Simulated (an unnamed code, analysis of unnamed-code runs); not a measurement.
# The vacancy V_B in BN (P6_3/mmc) at charge −1

Wanted: the geometry of V_B at charge −1 in BN (P6_3/mmc), and the states that it brings. We take a cell of 96 host atoms with 1 B taken out.

Calculated with the unnamed code; plane-wave PAW DFT, PBE; relaxation and single points of a defect supercell at fixed charge in a uniform background.

### 1. The starting structure

The cell holds 95 atoms: 47 B and 48 N. Its edges and angles: a = 8.674 Å, b = 8.674 Å, c = 13.322 Å, α = 90.0°, β = 90.0°, γ = 120.0°. It derives from BN (space group P6_3/mmc). Nearest the centre at fractional (0.500, 0.667, 0.375): N82 at 1.45 Å, N81 at 1.45 Å, N36 at 1.45 Å, B76 at 2.50 Å, B30 at 2.50 Å, B6 at 2.50 Å, B29 at 2.50 Å, B77 at 2.50 Å. The cell carries charge −1.

Known beforehand: the electronic dielectric constant, (4.73, 4.73, 2.68), and the static one, (6.51, 6.51, 3.11), computed on the host (DFPT, PBE).

The cell's shortest repeat is 8.7 Å.

The total moment is held at 2 μB.

### 2. Relaxation, PBE

Each atom starts 0.05 Å or so off its site in a random direction: a symmetric start keeps its symmetry, and would miss off-centre moves and Jahn–Teller distortions. Forces are taken at the zone centre alone. The cell holds 1 electron more than the neutral one, with a uniform background that keeps it neutral on the whole. The moment is locked at 2 μB to get this spin state; other moments, where tried, are runs of their own.

qm1_M2.relax_smeared/input.yaml reads:

```yaml
crystal:
  lattice:
    - [3.756, 2.168528, 0.0]
    - [-3.756, 2.168528, 0.0]
    - [0.0, 0.0, 6.661]
  atoms:
    - { symbol: B, position: [0.0, 0.66666667, 0.25] }
    - { symbol: B, position: [0.33333333, 0.33333333, 0.25] }
    - { symbol: B, position: [0.66666667, 0.0, 0.25] }
    - { symbol: B, position: [0.0, 0.33333333, 0.75] }
    - { symbol: B, position: [0.33333333, 0.0, 0.75] }
    - { symbol: B, position: [0.66666667, 0.66666667, 0.75] }
    - { symbol: "N", position: [0.0, 0.33333333, 0.25] }
    - { symbol: "N", position: [0.33333333, 0.0, 0.25] }
    - { symbol: "N", position: [0.66666667, 0.66666667, 0.25] }
    - { symbol: "N", position: [0.0, 0.66666667, 0.75] }
    - { symbol: "N", position: [0.33333333, 0.33333333, 0.75] }
    - { symbol: "N", position: [0.66666667, 0.0, 0.75] }
  supercell: [2, 2, 2]
  defects: [{ vacancy: 75 }]
total_charge: -1
basis:
  ecutwfc: 420
  xc_grid: 2
hamiltonian:
  xc: pbe
kpoints:
  mp_grid: { grid: [1, 1, 1] }
magnetization:
  spin_polarized: true
  initial_magnetization: 2
  spin_locking: { lock_magnetization: hard }
scf:
  occupations: { method: fermi_dirac, width: 0.01 }
  max_iter: 100
output:
  forces: true
  charged_corrections: { epsilon: [4.73, 4.73, 2.68], static_epsilon: [6.51, 6.51, 3.11] }
relax:
  f_tol: 0.01
  max_steps: 80
  random_displacement: { amplitude: 0.05, seed: 7 }
checkpoint:
  write: "../qm1_M2.relax_smeared.run"
  compress: false
  write_wavefunctions: true
  write_every: 100000
```

The run is started by

```console
dft run input.yaml --threads 4 --pin off --max-ram 7536MiB --backend cpu --events-out ev --progress --plain --runs-dir out
```

Numbers of over 12 decimals in the logs are rounded to 6 here.

What it wrote:

```text
[... repeated set-up lines and file paths are left out, and long positions are rounded to six places ...]
Engine: dft, x86_64-unknown-linux-gnu
Pseudopotentials: kind: paw
Pseudopotential: B, paw, valence charge 3, recommended cutoff 420 eV (normal), B.paw
Pseudopotential: N, paw, valence charge 5, recommended cutoff 420 eV (normal), N.paw
Functional definition: PBE
  parameter kappa = 0.804
  parameter beta = 0.066725
  exchange = pbe_x(kappa = kappa, mu = beta*pi^2/3)
  correlation = pbe_c(beta = beta)
Crystal: 95 atoms, lattice volume = 868.061 Å³
Basis set: ecut = 420 eV, 17007 PW (Γ), exchange–correlation on 120×120×180 points (8 copies of the dense FFT grid, shifted against one another)
Bands: 287, of which v1, the nominal top of the filled ones, is band 191 counted from 1 (190 counted from 0)
Symmetry: 1 space group operations
k-points: 1
Non-local potential: B, projectors of the file, l = 0: 2, l = 1: 2, l = 2: 1
Non-local potential: N, projectors of the file, l = 0: 2, l = 1: 2, l = 2: 1
PAW form: soft (Blöchl's): semilocal exchange-correlation on the pseudo side does not see the compensation charge
PAW one-centre angular grid: B, 110 points (default); XC on 64 Gauss nodes
PAW one-centre angular grid: N, 110 points (default); XC on 64 Gauss nodes
Starting moments: Σ|m| = 2 μB on 95 of 95 sites
Initial wavefunctions: pseudopotential atomic-orbital guess
Functional: x = pbe(κ = 0.804, μ = 0.219515), c = pbe(β = 0.066725)
SCF iter   1: F=—  HF=-25918.162444 eV  |F-HF|=—  |Δ(HF+E_count)|=         —  Δρ=7.33e-2 (↑7.28e-2 ↓7.33e-2)  dr2=1.77e2  dr2_m=1.26e0  M=2.000 μB ∫|m|=2.034 μB  β_m=0.30  ethr=3.10e-3  ⟨swp⟩=6.0  Hψ=2598  notcnv=0  defer=80
preconditioner: auto → Resta (q_TF=auto, 2.379 Å⁻¹)  ε∞=3.2  [insulator: Δε(μ)=0.375 eV  Ē_g=16.638 eV  σ=0.010 eV  W_gap=1.00  n_scr=196 (ndim 8)  ℏωp=24.6 eV  f_vac=0.000  D(μ)=0.00/eV (n_scr^D=0)  ε∞_Penn≈3.2]
spin=Collinear: Resta preconditioning applied to the charge; magnetization (m = ρ↑ − ρ↓) channel mixes plain (no charge-response kernel on spin).
SCF iter   2: F=—  HF=-25877.093344 eV  |F-HF|=—  |Δ(HF+E_count)|=    4.11e1  Δρ=4.27e-2 (↑4.23e-2 ↓4.27e-2)  dr2=5.93e1  dr2_m=6.23e-1  M=2.000 μB ∫|m|=2.035 μB  β_m=0.48  ethr=3.10e-3  ⟨swp⟩=2.0  Hψ=1054  notcnv=0  defer=180
SCF iter   3: F=—  HF=-25857.552295 eV  |F-HF|=—  |Δ(HF+E_count)|=    1.95e1  Δρ=1.34e-2 (↑1.32e-2 ↓1.34e-2)  dr2=4.96e0  dr2_m=6.73e-2  M=2.000 μB ∫|m|=2.095 μB  β_m=0.64  ethr=3.10e-3  ⟨swp⟩=2.0  Hψ=788  notcnv=0  defer=180
SCF iter   4: F=—  HF=-25856.251631 eV  |F-HF|=—  |Δ(HF+E_count)|=    1.30e0  Δρ=2.30e-3 (↑2.14e-3 ↓2.30e-3)  dr2=1.59e-1  dr2_m=1.54e-3  M=2.000 μB ∫|m|=2.159 μB  β_m=0.79  ethr=1.30e-3  ⟨swp⟩=3.0  Hψ=1056  notcnv=0  defer=180
SCF iter   5: F=—  HF=-25856.354059 eV  |F-HF|=—  |Δ(HF+E_count)|=   1.02e-1  Δρ=1.98e-3 (↑1.31e-3 ↓1.98e-3)  dr2=1.02e-1  dr2_m=2.00e-3  M=2.000 μB ∫|m|=2.175 μB  β_m=0.69  ethr=4.17e-5  ⟨swp⟩=3.0  Hψ=738  notcnv=0  defer=180
SCF iter   6: F=—  HF=-25856.353863 eV  |F-HF|=—  |Δ(HF+E_count)|=   1.96e-4  Δρ=4.43e-4 (↑3.83e-4 ↓4.43e-4)  dr2=4.23e-3  dr2_m=7.07e-5  M=2.000 μB ∫|m|=2.179 μB  β_m=0.71  ethr=2.68e-5  ⟨swp⟩=2.5  Hψ=708  notcnv=0  defer=180
SCF iter   7: F=—  HF=-25856.356769 eV  |F-HF|=—  |Δ(HF+E_count)|=   2.91e-3  Δρ=1.35e-4 (↑1.30e-4 ↓1.35e-4)  dr2=4.65e-4  dr2_m=3.67e-6  M=2.000 μB ∫|m|=2.180 μB  β_m=0.74  ethr=1.11e-6  ⟨swp⟩=2.0  Hψ=736  notcnv=0  defer=180
SCF iter   8: F=—  HF=-25856.358311 eV  |F-HF|=—  |Δ(HF+E_count)|=   1.54e-3  Δρ=5.50e-5 (↑5.12e-5 ↓5.50e-5)  dr2=8.74e-5  dr2_m=5.87e-7  M=2.000 μB ∫|m|=2.181 μB  β_m=0.73  ethr=1.22e-7  ⟨swp⟩=2.0  Hψ=944  notcnv=0  defer=180
SCF iter   9: F=—  HF=-25856.358399 eV  |F-HF|=—  |Δ(HF+E_count)|=   8.87e-5  Δρ=1.72e-5 (↑1.44e-5 ↓1.72e-5)  dr2=7.85e-6  dr2_m=8.98e-8  M=2.000 μB ∫|m|=2.181 μB  β_m=0.67  ethr=2.29e-8  ⟨swp⟩=2.0  Hψ=724  notcnv=0  defer=180
SCF iter  10: F=-25856.358406 eV  HF=-25856.358405 eV  |F-HF|=5.74e-7  |Δ(HF+E_count)|=   5.60e-6  Δρ=5.92e-6 (↑4.97e-6 ↓5.92e-6)  dr2=7.64e-7  dr2_m=1.35e-8  M=2.000 μB ∫|m|=2.181 μB  ethr=6.54e-10  ⟨swp⟩=4.0  Hψ=1491  notcnv=0
SCF 1 converged in 10 iterations: F = -25856.358406 eV  dr2 = 7.64e-7
  greatest PAW one-centre occupation: 0.827 electrons in one spin orbital (limit 2), on the N atom at site 81 (counted from 0), in its partial waves of l = 0
relax step   1: F+E_penalty+E_count = -25856.35840565 eV  Δ(F+E_penalty+E_count) = +0.000e0 eV  max|allowed force component| = 4.750e0 eV/Å  Δτ_max = 0.0000 Å  (10 SCF iters, dr2 threshold 2.50e-6 eV, accepted)
[... the SCF cycles and remarks between the steps are left out from here to the last step ...]
relax step   2: F+E_penalty+E_count = -25860.14501441 eV  Δ(F+E_penalty+E_count) = -3.787e0 eV  max|allowed force component| = 2.387e0 eV/Å  Δτ_max = 0.1676 Å  (7 SCF iters, dr2 threshold 1.00e-4 eV, accepted)
relax step   3: F+E_penalty+E_count = -25861.41755509 eV  Δ(F+E_penalty+E_count) = -1.273e0 eV  max|allowed force component| = 1.393e-1 eV/Å  Δτ_max = 0.0743 Å  (6 SCF iters, dr2 threshold 1.00e-4 eV, accepted)
relax step   4: F+E_penalty+E_count = -25861.42324614 eV  Δ(F+E_penalty+E_count) = -5.691e-3 eV  max|allowed force component| = 2.555e-2 eV/Å  Δτ_max = 0.0398 Å  (7 SCF iters, dr2 threshold 1.21e-6 eV, accepted)
SCF iter   1: F=—  HF=-25861.423388 eV  |F-HF|=—  |Δ(HF+E_count)|=         —  Δρ=4.60e-4 (↑4.60e-4 ↓4.48e-4)  dr2=4.95e-3  dr2_m=3.43e-4  M=2.000 μB ∫|m|=2.198 μB  β_m=0.30  ethr=1.18e-5  ⟨swp⟩=5.5  Hψ=1466  notcnv=0  defer=180
SCF iter   2: F=—  HF=-25861.422762 eV  |F-HF|=—  |Δ(HF+E_count)|=   6.26e-4  Δρ=3.21e-4 (↑3.21e-4 ↓3.15e-4)  dr2=2.06e-3  dr2_m=1.89e-4  M=2.000 μB ∫|m|=2.198 μB  β_m=0.60  ethr=1.30e-6  ⟨swp⟩=1.5  Hψ=664  notcnv=0  defer=180
SCF iter   3: F=—  HF=-25861.422534 eV  |F-HF|=—  |Δ(HF+E_count)|=   2.28e-4  Δρ=6.18e-5 (↑4.25e-5 ↓6.18e-5)  dr2=6.94e-5  dr2_m=8.90e-6  M=2.000 μB ∫|m|=2.198 μB  β_m=0.71  ethr=5.38e-7  ⟨swp⟩=2.0  Hψ=705  notcnv=0  defer=180
SCF iter   4: F=—  HF=-25861.423522 eV  |F-HF|=—  |Δ(HF+E_count)|=   9.88e-4  Δρ=3.83e-5 (↑2.28e-5 ↓3.83e-5)  dr2=3.11e-5  dr2_m=2.30e-6  M=2.000 μB ∫|m|=2.198 μB  β_m=0.68  ethr=1.82e-8  ⟨swp⟩=2.5  Hψ=729  notcnv=0  defer=180
SCF iter   5: F=—  HF=-25861.423519 eV  |F-HF|=—  |Δ(HF+E_count)|=   3.01e-6  Δρ=7.63e-6 (↑5.75e-6 ↓7.63e-6)  dr2=1.37e-6  dr2_m=1.16e-7  M=2.000 μB ∫|m|=2.198 μB  β_m=0.78  ethr=8.14e-9  ⟨swp⟩=2.5  Hψ=725  notcnv=0  defer=180
SCF iter   6: F=—  HF=-25861.423519 eV  |F-HF|=—  |Δ(HF+E_count)|=   1.72e-7  Δρ=3.65e-6 (↑3.12e-6 ↓3.65e-6)  dr2=3.98e-7  dr2_m=1.44e-8  M=2.000 μB ∫|m|=2.198 μB  β_m=0.77  ethr=3.59e-10  ⟨swp⟩=2.0  Hψ=747  notcnv=0  defer=180
SCF iter   7: F=-25861.423519 eV  HF=-25861.423519 eV  |F-HF|=1.17e-8  |Δ(HF+E_count)|=   4.29e-9  Δρ=1.22e-6 (↑1.13e-6 ↓1.22e-6)  dr2=4.40e-8  dr2_m=1.14e-9  M=2.000 μB ∫|m|=2.198 μB  ethr=2.62e-11  ⟨swp⟩=2.0  Hψ=1713  notcnv=0
SCF 5 converged in 7 iterations: F = -25861.423519 eV  dr2 = 4.40e-8
relax step   5: F+E_penalty+E_count = -25861.42351947 eV  Δ(F+E_penalty+E_count) = -2.733e-4 eV  max|allowed force component| = 2.245e-3 eV/Å  Δτ_max = 0.0100 Å  (7 SCF iters, accepted)
NSCF: frozen V_eff on 1 k-points
the band table was solved once a step of the walk had ended and its energy, with any forces and stress, was formed, with the checks that follow a solve (2835 applications of the Hamiltonian). They found nothing against the state; [...]
SCF converged after 7 iterations
Stability checked in part: among states of this total moment the steps that led to this state did not find it unstable. No probe was made; neither looks for a lower state of another moment (fixed_total_moment; see scf.lower_state_search)
Magnetization: 2.0000 μB (192.0000 up, 190.0000 down)
Absolute magnetization: 2.2008 μB (∫|ρ↑−ρ↓|, with the PAW one-centre terms)
Spin contamination: 0.0080 ħ² per cell (⟨S²⟩ above its minimum at these occupations)
Per-site moments (μB) at R_I (Å): [(-3.914377221434516e-5, 0.595831), (-3.9179762978930726e-5, 0.595830), (-3.931579508367859e-5, 0.595828), [... 92 left out ...]
Free energy (F): -25861.423519 eV
Harris-Foulkes:  -25861.423519 eV  (|F-HF|=1.17e-8)
Internal energy: -25861.423519 eV  (E = F + TS)
E sigma→0 (E₀):  -25861.423519 eV
Fermi energy:    6.336961 (↑ 7.115728, ↓ 6.336525) eV
--- Per-component energies (eV) ---
  E_band       = -935.789346
  E_kinetic    = 8770.590656
  E_local      = -16731.739677  (includes V_loc(G=0)·N_el)
  E_nonlocal   = 2770.243306
  E_hartree    = 5406.962397
  E_xc         = -4402.174644
  E_vxc        = -5463.593628  (∫ρ·V_xc dr)
  E_paw        = -9849.907151  (= ΣΔE_a)
  E_vpaw       = -1095.219723  (= ΣTr[D̂ρ^β])
  E_aug_tail   = 0.004912  (compensation charges beyond the density's cutoff)
  E_ewald      = -11825.403318
  E_smearing   = -0.000000  (= −TS)
  E_closure    = 0.000000  (closes the sum)
  E_deformation_potential = -13.415567  (in the stress; not in F)
  Σ components = -25861.423519   (vs F -25861.423519, Δ=0.00e0)
--- Forces (eV/Å), atoms counted from 1 ---
  atom   1  B      0.00000797    -0.00005985    -0.00017235
  atom   2  B      0.00023540    -0.00016992    -0.00009125
  [... 3 atoms left out ...]
  atom   6  B     -0.00018117     0.00020941     0.00023292
  [... 22 atoms left out ...]
  atom  29  B     -0.00057904     0.00034079    -0.00002488
  atom  30  B     -0.00024718    -0.00195391     0.00002446
  [... 4 atoms left out ...]
  atom  35  N      0.00158323     0.00094612     0.00050451
  atom  36  N      0.00007396     0.00075878     0.00010012
  [... 16 atoms left out ...]
  atom  53  B      0.00170859     0.00080871     0.00001360
  [... 22 atoms left out ...]
  atom  76  B     -0.00058538    -0.00081340     0.00025872
  atom  77  B     -0.00113433     0.00019325    -0.00065998
  [... 3 atoms left out ...]
  atom  81  N     -0.00119947     0.00099906     0.00157255
  atom  82  N      0.00064877    -0.00011560     0.00133975
  [... 13 atoms left out ...]
  max |Σ_I F_I| component: 3.73e-5 eV/Å
--- Charged-cell corrections in eV (Makov–Payne, q = -1.000 e, ε = [6.510, 6.510, 3.110]) ---
  F (periodic)     = -25861.423519  (uncorrected; the corrections below are reported, never added to it)
  E_corr1          = +0.281596  (monopole, q²α_M/2ε̄L, of the cell on which ε is isotropic)
  F Makov-Payne    = -25861.141923  (F + E_corr1; no measured alignment; for a localised charge, not one spread in a band: unchecked)
  no potential alignment in this run, which stands beside a crystal: run the host's input off dft write-host-input, and read the two finished runs by dft place-levels (neither reads a slab, a wire or a sheet, whose cell leaves a vacuum)
--- Band table (eV) ---
  k-point 0 ↑: bands = ["-13.5512", "-13.1700", "-13.1547", "-12.2832", [... 279 left out ...] "16.5414", "16.5414", "16.7069", "16.8017"]
  k-point 0 ↓: bands = ["-13.5512", "-13.1703", "-13.1539", "-12.2061", [... 279 left out ...] "16.5452", "16.5453", "16.7132", "16.8132"]
--- Relaxed structure (5 steps of the walk, 5 accepted, 0 SCFs on fresh bases) ---
  F+E_penalty+E_count = -25861.42351947 eV   max|allowed force component| = 2.245e-3 eV/Å
  atoms:
    - { symbol: B, position: [8.231142205752939e-5, 0.333209, 0.127862] }
    - { symbol: B, position: [0.166735, 0.166556, 0.127858] }
    [... 3 atoms left out ...]
    - { symbol: B, position: [0.335313, 0.335674, 0.374968] }
    [... 22 atoms left out ...]
    - { symbol: B, position: [0.169666, 0.501317, 0.374960] }
    - { symbol: B, position: [0.334439, 0.830842, 0.374778] }
    [... 4 atoms left out ...]
    - { symbol: N, position: [0.165454, 0.666081, 0.374894] }
    - { symbol: N, position: [0.326313, 0.492321, 0.375041] }
    [... 16 atoms left out ...]
    - { symbol: B, position: [0.665708, -0.003524, 0.374786] }
    [... 22 atoms left out ...]
    - { symbol: B, position: [0.664836, 0.500440, 0.374845] }
    - { symbol: B, position: [0.830478, 0.831722, 0.374855] }
    [... 3 atoms left out ...]
    - { symbol: N, position: [0.500072, 0.839813, 0.374511] }
    - { symbol: N, position: [0.673823, 0.666082, 0.374694] }
    [... 13 atoms left out ...]
```

The job ended after 38 s (4 threads of Intel Xeon Platinum 8488C (Sapphire Rapids), shared host; peak memory 1.8 GiB).

Relaxation path:

```tsv
step	energy less that of the first step (eV)	largest force component (eV/Å)
1	0.0000	4.7499
2	-3.7866	2.3866
3	-5.0591	0.1393
4	-5.0648	0.0255
5	-5.0651	0.0022
```

The atoms that moved most (Å, from the sites as typed, ahead of the random displacement, the mean shift of all atoms taken out):

```tsv
atom	dx	dy	dz	length
N82	0.054	0.031	-0.004	0.063
N36	0.001	-0.061	0.001	0.061
N81	-0.052	0.031	-0.006	0.061
B74	-0.005	0.000	0.055	0.055
B73	0.000	0.000	0.055	0.055
B27	-0.002	0.004	0.055	0.055
B39	0.001	0.002	-0.054	0.055
B84	0.004	-0.002	-0.054	0.055
```

The largest force component ends at 0.0022 eV/Å, within the tolerance of 0.01 eV/Å. The energy fell by 5.07 eV, counted from the randomly displaced start.

The atoms nearest to the centre after the run:

```tsv
atom	distance (Å)
N81	1.502
N36	1.509
N82	1.510
B30	2.477
B53	2.478
B29	2.481
B77	2.483
B6	2.486
B76	2.487
```

(Part 1 of 2 ends here.)

[Logs are printed without paths, hosts, clocks, repeated set-up lines and the standing remarks that a program may print on its own settings, such as how far it seeks lower states.]

[Hosts, paths, dates, database ids (printed as entryN), source tags and the programs' standing remarks are cut or masked in the printed files.]

[A defect's name tells the site on which it was built; relaxed atoms can leave that site.]

[For some hosts the program warned that the k-mesh of the response run may be too coarse for force constants and the static dielectric constant; such warnings are not shown here.]
